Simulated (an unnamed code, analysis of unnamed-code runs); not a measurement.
# OV in C (Fd-3m), charge 0, part 2 of 2

How does the lattice of C (Fd-3m) respond to OV at charge 0, and which states lie at the filling edge? The model is a cell of 64 host atoms with 1 site emptied and 1 O put on a site of the host.

unnamed code; plane-wave PAW DFT, HSE06; relaxation and single points of a defect supercell.

So far: Set-up; Relaxation, HSE06.

In doubt: the hybrid run may have settled on a false gap or state (step 3), so the values of those runs are not to be relied on.

## Step 3: Levels and charges at this geometry

Level of this step: plane-wave PAW DFT, HSE06; single point of a neutral defect supercell on the structure relaxed with HSE06 (unnamed code).

This run also reports how far each state near the gap is spread.

Contents of q0.point/input.yaml:

```yaml
crystal:
  checkpoint: "../q0.relax_smeared.run"
  host: checkpoint
basis:
  ecutwfc: 420
  xc_grid: 2
hamiltonian:
  xc: hse06
kpoints:
  mp_grid: { grid: [1, 1, 1] }
scf:
  occupations: { method: fermi_dirac, width: 0.01 }
  max_iter: 60
output:
  forces: true
  eigenvalues: true
  charged_corrections:
    epsilon: 5.87
    static_epsilon: 5.87
    defect_position: [0.4375, 0.4375, 0.5625]
  eigenstates: { localisation: true }
  populations: true
  write_density: true
  write_potential: true
  volumetric_format: npy
checkpoint:
  read: "../q0.relax_smeared.run"
  write: "../q0.point.run"
  compress: false
  write_wavefunctions: false
  write_every: 100000
```

The run is started by

```console
$ dft run input.yaml --threads 4 --pin off --max-ram 11304MiB --backend cpu --events-out ev --progress --plain --runs-dir out
```

Numbers of over 12 decimals in the logs are rounded to 6 here.

Output:

```text
[...]
crystal.checkpoint: the structure is that of <dir>, a `relax` run, at its step 9: its result, under hse06 at a charge of 0 e; 63 atoms read, 0 with a starting moment; crystal.structure_sha256 for this input is
[...]
Crystal: 63 atoms, lattice volume = 359.062 Å³
Basis set: ecut = 420 eV, 7075 PW (Γ), exchange–correlation on 96×96×96 points (8 copies of the dense FFT grid, shifted against one another)
Bands: 190, of which v1, the nominal top of the filled ones, is band 127 counted from 1 (126 counted from 0)
Symmetry: 1 space group operations
[...]
k-points: 1
[...]
Stability of the state it starts from, as read at its close in the unpolarized treatment: not read, because the functional holds exact exchange (a hybrid, or Hartree-Fock), whose exchange loop this test does not read (fock_operator)
[...]
Frozen-core exchange: fock
[...]
SCF iter   2: F=-16106.389811 eV  HF=-16106.389811 eV  |F-HF|=2.39e-8  |Δ(HF+E_count)|=   1.79e-9  Δρ=1.95e-6  dr2=2.67e-8  ethr=1.81e-12 (applied; sched 1.00e-12)  ⟨swp⟩=3.0  Hψ=326  notcnv=0
SCF 1 converged in 2 iterations: F = -16106.389811 eV  dr2 = 2.67e-8
[...]
hybrid outer 1: dexx = +4.427e-9 eV, tail = 7.82e-8 eV
[...]
SCF iter   1: F=—  HF=-16106.389811 eV  |F-HF|=—  |Δ(HF+E_count)|=         —  Δρ=6.87e-6  dr2=3.39e-7  ethr=1.54e-10  ⟨swp⟩=9.0  Hψ=433  notcnv=0
[...]
SCF iter  11: F=-16106.389811 eV  HF=-16106.389811 eV  |F-HF|=0.00e0  |Δ(HF+E_count)|=  3.84e-10  Δρ=5.85e-9  dr2=1.30e-10  ethr=1.79e-12 (applied; sched 1.00e-12)  ⟨swp⟩=4.0  Hψ=323  notcnv=0
SCF 2 converged in 11 iterations: F = -16106.389811 eV  dr2 = 1.30e-10
[...]
SCF iter  25: F=-16105.559974 eV  HF=-16105.559974 eV  |F-HF|=2.53e-9  |Δ(HF+E_count)|=   1.21e-9  Δρ=7.14e-7  dr2=2.90e-9  ethr=4.39e-11  ⟨swp⟩=2.0  Hψ=330  notcnv=0
SCF 3 converged in 25 iterations: F = -16105.559974 eV  dr2 = 2.90e-9
[...]
hybrid outer 1: dexx = +2.772e-1 eV, tail = 9.51e0 eV
SCF iter   1: F=—  HF=-16106.801513 eV  |F-HF|=—  |Δ(HF+E_count)|=         —  Δρ=3.00e-2  dr2=5.57e0  ethr=1.87e-2  ⟨swp⟩=2.0  Hψ=360  notcnv=0
[...]
SCF iter  21: F=-16105.949257 eV  HF=-16105.949257 eV  |F-HF|=4.37e-11  |Δ(HF+E_count)|=    0.00e0  Δρ=9.18e-8  dr2=4.41e-11  ethr=1.77e-12 (applied; sched 1.00e-12)  ⟨swp⟩=2.0  Hψ=318  notcnv=0
SCF 4 converged in 21 iterations: F = -16105.949257 eV  dr2 = 4.41e-11
[...]
SCF iter   1: F=—  HF=-16106.402451 eV  |F-HF|=—  |Δ(HF+E_count)|=         —  Δρ=1.78e-2  dr2=1.83e0  ethr=7.76e-3  ⟨swp⟩=2.0  Hψ=344  notcnv=0
[...]
SCF iter  20: F=-16106.114921 eV  HF=-16106.114921 eV  |F-HF|=1.09e-11  |Δ(HF+E_count)|=  3.64e-12  Δρ=3.45e-8  dr2=6.68e-12  ethr=1.77e-12 (applied; sched 1.00e-12)  ⟨swp⟩=2.0  Hψ=318  notcnv=0
SCF 5 converged in 20 iterations: F = -16106.114921 eV  dr2 = 6.68e-12
[...]
SCF iter   1: F=—  HF=-16106.380183 eV  |F-HF|=—  |Δ(HF+E_count)|=         —  Δρ=9.30e-3  dr2=4.73e-1  ethr=5.07e-3  ⟨swp⟩=2.0  Hψ=378  notcnv=0
[...]
SCF iter  16: F=-16106.285040 eV  HF=-16106.285040 eV  |F-HF|=2.18e-11  |Δ(HF+E_count)|=  1.46e-11  Δρ=6.56e-8  dr2=2.12e-11  ethr=1.77e-12 (applied; sched 1.00e-12)  ⟨swp⟩=2.0  Hψ=318  notcnv=0
SCF 6 converged in 16 iterations: F = -16106.285040 eV  dr2 = 2.12e-11
[...]
hybrid outer 4: dexx = +8.882e-2 eV, tail = inf eV, Δε = 5.61e-2 eV (about 3.11e-1 eV left of the loop's levels), ΔF = 5.47e-1 eV/Å (tail inf)
SCF iter   1: F=—  HF=-16106.389682 eV  |F-HF|=—  |Δ(HF+E_count)|=         —  Δρ=1.49e-3  dr2=8.89e-3  ethr=4.50e-4  ⟨swp⟩=2.0  Hψ=380  notcnv=0
[...]
SCF iter   6: F=-16106.387888 eV  HF=-16106.387896 eV  |F-HF|=7.73e-6  |Δ(HF+E_count)|=   2.63e-5  Δρ=5.62e-5  dr2=9.74e-5  ethr=1.17e-7  ⟨swp⟩=2.0  Hψ=317  notcnv=0
SCF 7 stopped early in 6 iterations: F = -16106.387888 eV  dr2 = 9.74e-5
[...]
SCF iter   1: F=—  HF=-16106.389806 eV  |F-HF|=—  |Δ(HF+E_count)|=         —  Δρ=3.44e-4  dr2=4.75e-4  ethr=3.84e-7  ⟨swp⟩=5.0  Hψ=544  notcnv=0
[...]
SCF iter  13: F=-16106.389811 eV  HF=-16106.389811 eV  |F-HF|=2.55e-11  |Δ(HF+E_count)|=  7.28e-11  Δρ=1.36e-7  dr2=4.59e-11  ethr=1.77e-12 (applied; sched 1.00e-12)  ⟨swp⟩=3.0  Hψ=318  notcnv=0
SCF 8 converged in 13 iterations: F = -16106.389811 eV  dr2 = 4.59e-11
[...]
SCF iter   1: F=—  HF=-16106.389811 eV  |F-HF|=—  |Δ(HF+E_count)|=         —  Δρ=6.38e-7  dr2=8.36e-10  ethr=3.64e-11  ⟨swp⟩=11.0  Hψ=621  notcnv=0
SCF iter   2: F=-16106.389811 eV  HF=-16106.389811 eV  |F-HF|=1.82e-10  |Δ(HF+E_count)|=  1.09e-10  Δρ=3.39e-7  dr2=2.85e-10  ethr=1.77e-12 (applied; sched 1.00e-12)  ⟨swp⟩=3.0  Hψ=318  notcnv=0
SCF 9 converged in 2 iterations: F = -16106.389811 eV  dr2 = 2.85e-10
[...]
exact exchange: an outer loop of this run ended on a state whose frontier levels can be filled otherwise, and a further loop was made from that state with electrons moved between them. [...]
[...]
Free energy (F): -16106.389811 eV
[...]
Internal energy: -16106.389811 eV  (E = F + TS)
E sigma→0 (E₀):  -16106.389811 eV
Fermi energy:    15.544811 eV
[...]
--- Forces (eV/Å), atoms counted from 1 ---
  atom   1  C      0.00026082    -0.00006845    -0.00013081
  atom   2  C      0.00011430    -0.00040342    -0.00049726
  [... 9 atoms left out ...]
  atom  12  C     -0.00031041    -0.00020190    -0.00165652
  [... 3 atoms left out ...]
  atom  16  O     -0.00207709    -0.00055457     0.00337865
  [... 6 atoms left out ...]
  atom  23  C      0.00230475    -0.00037965     0.00002941
  [... 3 atoms left out ...]
  atom  27  C      0.00307502    -0.00448356    -0.00408652
  atom  28  C     -0.00263224     0.00145618    -0.00018319
  [... 9 atoms left out ...]
  atom  38  C      0.00137823     0.00327361     0.00120497
  [... 3 atoms left out ...]
  atom  42  C     -0.00152071     0.00220414    -0.00177192
  [... 1 atom left out ...]
  atom  44  C      0.00126693    -0.00161270    -0.00097998
  [... 12 atoms left out ...]
  atom  57  C     -0.00097550     0.00195239     0.00132990
  [... 2 atoms left out ...]
  atom  60  C      0.00101361    -0.00348870    -0.00081299
  [... 3 atoms left out ...]
  max |Σ_I F_I| component: 5.53e-6 eV/Å
--- Band table (eV) ---
[...]
--- Löwdin populations: 63 sites ---
  site symbol       q [e]
     0      C      3.9881
     1      C      3.9838
  [... 9 atoms left out ...]
    11      C      3.7792
  [... 3 atoms left out ...]
    15      O      6.1376
  [... 6 atoms left out ...]
    22      C      4.2122
  [... 3 atoms left out ...]
    26      C      3.7791
    27      C      3.9744
  [... 9 atoms left out ...]
    37      C      4.0058
  [... 3 atoms left out ...]
    41      C      3.7791
  [... 1 atom left out ...]
    43      C      3.9747
  [... 12 atoms left out ...]
    56      C      3.9743
  [... 2 atoms left out ...]
    59      C      4.2128
  [... 3 atoms left out ...]
  spilling = 0.003918 (of n_electrons = 254.000000)
```

Run time: 1.9 min. Hardware: 4 threads of Arm Neoverse V1, shared host; peak memory 0.92 GiB; 6.9 min of CPU time.

In the SCF lines HF is the Harris–Foulkes energy and dr2 the Hartree energy of the density residual, in eV; the loop may stop once dr2 is under the threshold and the program's other checks hold. Hψ counts applications of the Hamiltonian.

From eigenstates.tsv, first k-point; energies on the run's zero. The participation number counts the atoms that a state is spread over, of 63; bands count from 0.

```csv
spin,band,energy (eV),occupation,participation,largest share on,share
both,121,9.842,2.00,22.0,C28,0.09
both,122,11.525,2.00,16.0,C38,0.19
both,123,11.949,2.00,57.1,C60,0.03
both,124,11.973,2.00,56.4,C38,0.04
both,125,12.698,2.00,36.8,C38,0.09
both,126,15.322,2.00,5.9,C60,0.29
both,127,15.768,0.00,7.3,C38,0.31
both,128,16.410,0.00,13.9,C42,0.14
both,129,17.999,0.00,38.2,C42,0.06
both,130,18.055,0.00,38.0,C27,0.07
both,131,18.352,0.00,45.7,C14,0.04
```

Under HSE06 at the zone centre alone, the highest filled state is spread over 6 of 63 atoms, and the lowest empty one, 0.45 eV above it, is spread over 7 of 63 atoms.

Valence electrons by atom (Löwdin), nearest atoms first, with the excess over far atoms of the same element, which can also hold differences between inequivalent host sites (the log counts sites from 0):

| atom | distance from the centre (Å) | electrons | excess |
| --- | --- | --- | --- |
| O16 | 0.94 | 6.138 | - |
| C42 | 1.98 | 3.779 | -0.207 |
| C27 | 1.98 | 3.779 | -0.207 |
| C12 | 1.98 | 3.779 | -0.207 |
| C38 | 2.00 | 4.006 | 0.020 |
| C60 | 2.05 | 4.213 | 0.227 |
| C23 | 2.06 | 4.212 | 0.226 |
| C57 | 2.58 | 3.974 | -0.012 |

Valence density in the ab plane at fractional z = 0.562, through the centre, with atoms of C within 0.45 Å of it. It is the smooth field of the valence electrons, not physical close to the nuclei.

Ten even steps from '0' (0.1 e/Å³) to '9' (2.4 e/Å³), each cell a mean:
```
53100013565310001356
31000135653100013565
10001256531000135653
00012465310001356531
00124553100013565310
01356531000125753100
13565310000246631000
35653100000245310001
56531000000132100013
65310000000011000135
53100011100000001356
31000136410000013565
10001269610000135653
00012466310001356531
00135442100013565310
01357421000135642100
13565310001356521000
35653100013565210001
56531000135653100013
65310001356531000135
```
Columns run along a (7.1 Å), rows up along b (7.1 Å). Atoms in or near the plane, at fractional coordinates: C at (0.00, 0.00), C at (0.24, 0.25), C at (0.12, 0.12), C at (0.00, 0.50), C at (0.13, 0.62), C at (0.38, 0.87), C at (0.50, 0.00), C at (0.75, 0.26), C at (0.62, 0.13), C at (0.87, 0.38), C at (0.75, 0.75), C at (0.88, 0.88).

Electrostatic potential energy in the ab plane at fractional z = 0.562, through the centre, with atoms of C within 0.45 Å of it. With pseudopotentials it is smooth inside the atoms' cores, unlike the true potential.

Values in eV, 11 rows by 16 columns, each cell a mean:
```
 -7   7  13  14  11   1  -6  -6  -8   7  13  14  11   0  -7  -6
 12  14  13  10   4 -12 -20   1  12  14  13   9   3 -11 -18   2
 13  12   9  -9 -20   0   8  13  15  13   8 -13 -23   0   9  12
 10  -6 -14  -3   0  10  15  17  15   4  -9  -4   0   9  13  14
 -3  -9 -14   4  13  16  17  18  17   9  -2   7  13  14  12   3
-21   1  10  13  14  15  16  18  18  18  17  15  14  10   5 -13
  6  11  13  12   8  -4  -1  14  17  17  16  14   8 -11 -19  -1
 13  13   9  -5 -11  -6   1  12  15  14  10  -6 -12  -4  -2   8
 12   6   0 -13 -17   3  11  13  12   4  -1 -10 -13   5  13  13
  6 -14 -22   0   9  12  13  11   6 -15 -22   1  11  13  13  11
-17  -2   3  10  13  13   9  -9 -17  -2   4  11  13  13   9  -9
```
Columns run along a (7.1 Å; values clipped at the 3rd and 97th percentile), rows up along b (7.1 Å). Atoms in or near the plane, at fractional coordinates: C at (0.00, 0.00), C at (0.24, 0.25), C at (0.12, 0.12), C at (0.00, 0.50), C at (0.13, 0.62), C at (0.38, 0.87), C at (0.50, 0.00), C at (0.75, 0.26), C at (0.62, 0.13), C at (0.87, 0.38), C at (0.75, 0.75), C at (0.88, 0.88).

From the caveats of place-levels on the HSE06 run of this state at the zone centre alone, each cut to its opening words:

- charge 0: its only k-point is the zone centre, where a defect's energies can be off by tenths of an eV or more
- charge 0: flagged: frontier gap under zero transfer term shift

## Step 4: Results

```yaml
charge: 0
total_moment: none, the run has no spin polarisation
energy_over_the_lowest_state_of_this_charge_uncorrected: 1.15 eV
energy_gained_in_the_first_finished_relaxation_of_this_state_as_set_up: 4.66 eV, from the randomly displaced start
largest_displacement_from_the_ideal_sites: 0.16 Å
atoms_nearest_to_the_centre: O 0.94, C 1.98, C 1.98, C 1.98, C 2.00, C 2.05, C 2.06 Å
highest_filled_state_at_the_first_k_point: spread over 6 of 63 atoms
lowest_empty_state_at_the_first_k_point: 0.45 eV above it, spread over 7 of 63 atoms
```

In words: At charge 0 the cell relaxes by 4.66 eV from its start (a figure that depends in part on that start) in its first finished relaxation; after the last one (HSE06) atoms stand up to 0.16 Å from the ideal sites; at the first k-point the highest filled state is spread over 6 of 63 atoms and the lowest empty one lies 0.45 eV above it. place-levels (HSE06) holds charge 0 at 2 μB (lowest) and 0 μB (1.15 eV over the lowest). Another run of this charge, with another spin or start, lies 1.15 eV lower under HSE06 at the zone centre alone, so this is not the ground state. The energy fell by 4.660 eV from the randomly displaced start; against the sites as typed, O16 ends farthest off, by 0.16 Å, once the mean shift is taken out. Keep in mind: sampling at the zone centre alone can move energies of charged and open-shell states by tenths of an eV or more in cells of this size; the images are only 7.1 Å apart.

[Logs are printed without paths, hosts, clocks, repeated set-up lines and the standing remarks that a program may print on its own settings, such as how far it seeks lower states.]

[Hosts, paths, dates, database ids (printed as entryN), source tags and the programs' standing remarks are cut or masked in the printed files.]

[A defect's name tells the site on which it was built; relaxed atoms can leave that site.]

[For some hosts the program warned that the k-mesh of the response run may be too coarse for force constants and the static dielectric constant; such warnings are not shown here.]
